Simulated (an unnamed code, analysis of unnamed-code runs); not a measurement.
# In_Li in LiF (Fm-3m): configuration coordinates and capture (+1/0), part 2 of 2

Aim: the energy curves of two charge states of In_Li in LiF (Fm-3m) along the line between their structures, and what follows for transitions and capture. Model: a cell of 64 host atoms with 1 Li taken out and 1 In put in, both states relaxed beforehand.

unnamed code; plane-wave PAW DFT, PBE; two charge states of a defect supercell on the line between their minima, with what follows for optical transitions and capture.

So far. Step 7 (The coupling): The largest couplings of the defect level to single states of the window: c1 (+4.29 eV) 0.28, c4 (+5.00 eV) 0.053, c8 (+6.81 eV) 0.035, c2 (+4.42 eV) 0.028, v5 (-4.30 eV) 0.019. Step 8 (Masses of the carriers): Second differences of the edge levels at 0.03 Å⁻¹, averaged as inverse masses over directions and degenerate bands, give 0.86 mₑ for electrons and 2.67 mₑ for holes (no spin–orbit coupling). They enter the Sommerfeld factor and the thermal velocity alone.

**9. Capture of an electron, charge +1 to 0**

The curves, the energy released (gap less level) and the coupling give the rate of capture by emission of many phonons. The lines are broadened by 0.8 of the final state's quantum from a parabola through all points (the command fits its own curves, starred points included); the degeneracy counts equivalent final structures from the two point groups; the ions beyond the cell enter as one more mode, at the host's longitudinal optical energy from its linear-response run.

The input, cc1.electron.yaml:

```yaml
curves:
  runs:
    initial: [cc1.qp1_M1.lm0.5.run, cc1.qp1_M1.lm0.25.run, cc1.qp1_M1.l0.run, cc1.qp1_M1.l0.25.run, cc1.qp1_M1.l0.5.run, cc1.qp1_M1.l0.75.run, cc1.qp1_M1.l1.run, cc1.qp1_M1.l1.25.run, cc1.qp1_M1.l1.5.run]
    final: [cc1.q0.lm0.5.run, cc1.q0.lm0.25.run, cc1.q0.l0.run, cc1.q0.l0.25.run, cc1.q0.l0.5.run, cc1.q0.l0.75.run, cc1.q0.l1.run, cc1.q0.l1.25.run, cc1.q0.l1.5.run]
    polar_host:
      electronic_epsilon: 2.05
      static_epsilon: 11.08
      phonon_energy: "76.7 meV"
energy_released: "4.373 eV"
coupling: 0.0526
coupling_at: final
degeneracy: 8
carrier:
  effective_mass: 0.865
  charge_ratio: -1
  epsilon: 11.08
temperatures: [100, 300, 350, 500, 600, 700]
broadening: "17.6 meV"
```

Run with:

```bash
dft capture-carriers cc1.electron.yaml
```

It took 1 s on 4 threads of Arm Neoverse V2, shared host.

The same call with one choice changed, at 300 K:

| change | C (cm³/s) | ratio to the first |
| --- | --- | --- |
| none | 3.97e-14 | 1 |
| 4.573 eV released, off the level's value on purpose (wrong on purpose) | 2.18e-15 | 0.055 |
| a broadening of 1.2 phonon quanta | 4.12e-14 | 1.0 |
| a broadening of 0.1 phonon quanta (wrong on purpose) | 3.83e-14 | 0.97 |

The fitted parabolas miss points or take in starred ones, and a rate that needs many phonons depends steeply on them.

**10. Capture of a hole, charge 0 to +1**

The curves, the energy released (the level) and the coupling give the rate of capture by emission of many phonons. The lines are broadened by 0.8 of the final state's quantum from a parabola through all points (the command fits its own curves, starred points included); the degeneracy counts equivalent final structures from the two point groups; the ions beyond the cell enter as one more mode, at the host's longitudinal optical energy from its linear-response run.

The input, cc1.hole.yaml:

```yaml
curves:
  runs:
    initial: [cc1.q0.lm0.5.run, cc1.q0.lm0.25.run, cc1.q0.l0.run, cc1.q0.l0.25.run, cc1.q0.l0.5.run, cc1.q0.l0.75.run, cc1.q0.l1.run, cc1.q0.l1.25.run, cc1.q0.l1.5.run]
    final: [cc1.qp1_M1.lm0.5.run, cc1.qp1_M1.lm0.25.run, cc1.qp1_M1.l0.run, cc1.qp1_M1.l0.25.run, cc1.qp1_M1.l0.5.run, cc1.qp1_M1.l0.75.run, cc1.qp1_M1.l1.run, cc1.qp1_M1.l1.25.run, cc1.qp1_M1.l1.5.run]
    polar_host:
      electronic_epsilon: 2.05
      static_epsilon: 11.08
      phonon_energy: "76.7 meV"
energy_released: "4.455 eV"
coupling: 0.000806
coupling_at: initial
degeneracy: 1
carrier:
  effective_mass: 2.674
  charge_ratio: 0
  epsilon: 11.08
temperatures: [77, 250, 300, 350, 600, 700]
broadening: "19.5 meV"
```

Run with:

```bash
dft capture-carriers cc1.hole.yaml
```

Run time: 1 s. Hardware: 4 threads.

The fitted parabolas miss points or take in starred ones, and a rate that needs many phonons depends steeply on them.

**11. Results**

| Item | Value |
| --- | --- |
| level (plus 1/0) above the valence top | 4.45 eV |
| ΔQ | 3.90 amu½ Å |
| relaxation energy of charge plus 1 | 1.04 eV |
| relaxation energy of charge 0 | 0.99 eV |
| effective phonon of charge 0 | 22 meV |
| Huang–Rhys factor of charge 0 | 45.1 |
| vertical level, plus 1 to 0 | 6.34 eV above the valence top |
| vertical level, 0 to plus 1 | 2.51 eV above the valence top |
| coupling to the filled band states v3 | 8.1e-4 eV amu⁻½ Å⁻¹ |
| coupling to the empty band states c4 | 0.053 eV amu⁻½ Å⁻¹ |

**Reading.** A change of charge +1/0 moves the atoms by ΔQ = 3.90 amu½ Å and the cell's lattice takes up 1.04 eV (charge +1) and 0.99 eV (charge 0). From the lower to the upper state's minimum the largest moves are 0.32 to 0.33 Å, by 3 F atoms, 2.5 Å from the defect's centre. From the cell's curves alone, an electron falling from the conduction bottom emits at 3.38 eV, and lifting it back takes 5.41 eV. For +1 to 0, the corrected one-particle levels (4.69 and 7.95 eV) miss the vertical level from total energies (6.34 eV) by up to 1.65 eV; PBE's curvature in the occupation and the error of the finite-size corrections both go into that miss. For 0 to +1, the corrected one-particle levels (4.23 and 0.80 eV) miss the vertical level from total energies (2.51 eV) by up to 1.72 eV; PBE's curvature in the occupation and the error of the finite-size corrections both go into that miss. With the corrections the emission is 2.49 eV, not 3.38: the difference comes from what the ions beyond the cell would take up later and the corrections and alignments at the two structures. The electron coefficient changes by a factor of 1.0 with a broadening of 1.2 phonon quanta. The command's parabolas miss the computed points by half a phonon quantum or more, or take in starred points, so crossing and rate of the electron are rough. Capture of an electron releases 4.37 eV; the fitted curves don't cross (the host's polar mode, which takes up energy too, isn't in these curves), and C is 4.0e-14 cm³/s at 300 K: of the order of radiative capture (about 1e-13 cm³/s). Along this line the defect level barely couples to the filled band states taken, so the printed hole coefficient (1.8e-17 cm³/s at 300 K) isn't taken as a result: other states of the band, or modes off this line, can couple more. The band states that the cell holds at the zone centre lie 0.32 eV farther apart than the gap, either because an edge doesn't fold onto this point or because the defect and the small cell push them apart; a coupling or rate may be that of a state off the edge. One coordinate stands for all modes. Where the curves cross high up or not at all, a rate falls steeply with the energy released, so the functional's gap error can move it by orders of magnitude. Ions beyond the cell can't answer the change of charge, so relaxation energies and S on the line, which come from uncorrected cell energies, are too small in ionic hosts, in small cells by a factor that can pass two. The runs told in this session's steps took 2.8 min of wall time together, on 4 threads. Keep in mind: sampling at the zone centre alone can move energies of charged and open-shell states by tenths of an eV or more in cells of this size; the images are only 8.1 Å apart; PBE makes the gap too small and tends to spread out bound carriers; spin–orbit coupling, which can matter with heavy atoms, is left out.

[Logs are printed without paths, hosts, clocks, repeated set-up lines and the standing remarks that a program may print on its own settings, such as how far it seeks lower states.]

[Hosts, paths, dates, database ids (printed as entryN), source tags and the programs' standing remarks are cut or masked in the printed files.]

[For some hosts the program warned that the k-mesh of the response run may be too coarse for force constants and the static dielectric constant; such warnings are not shown here.]
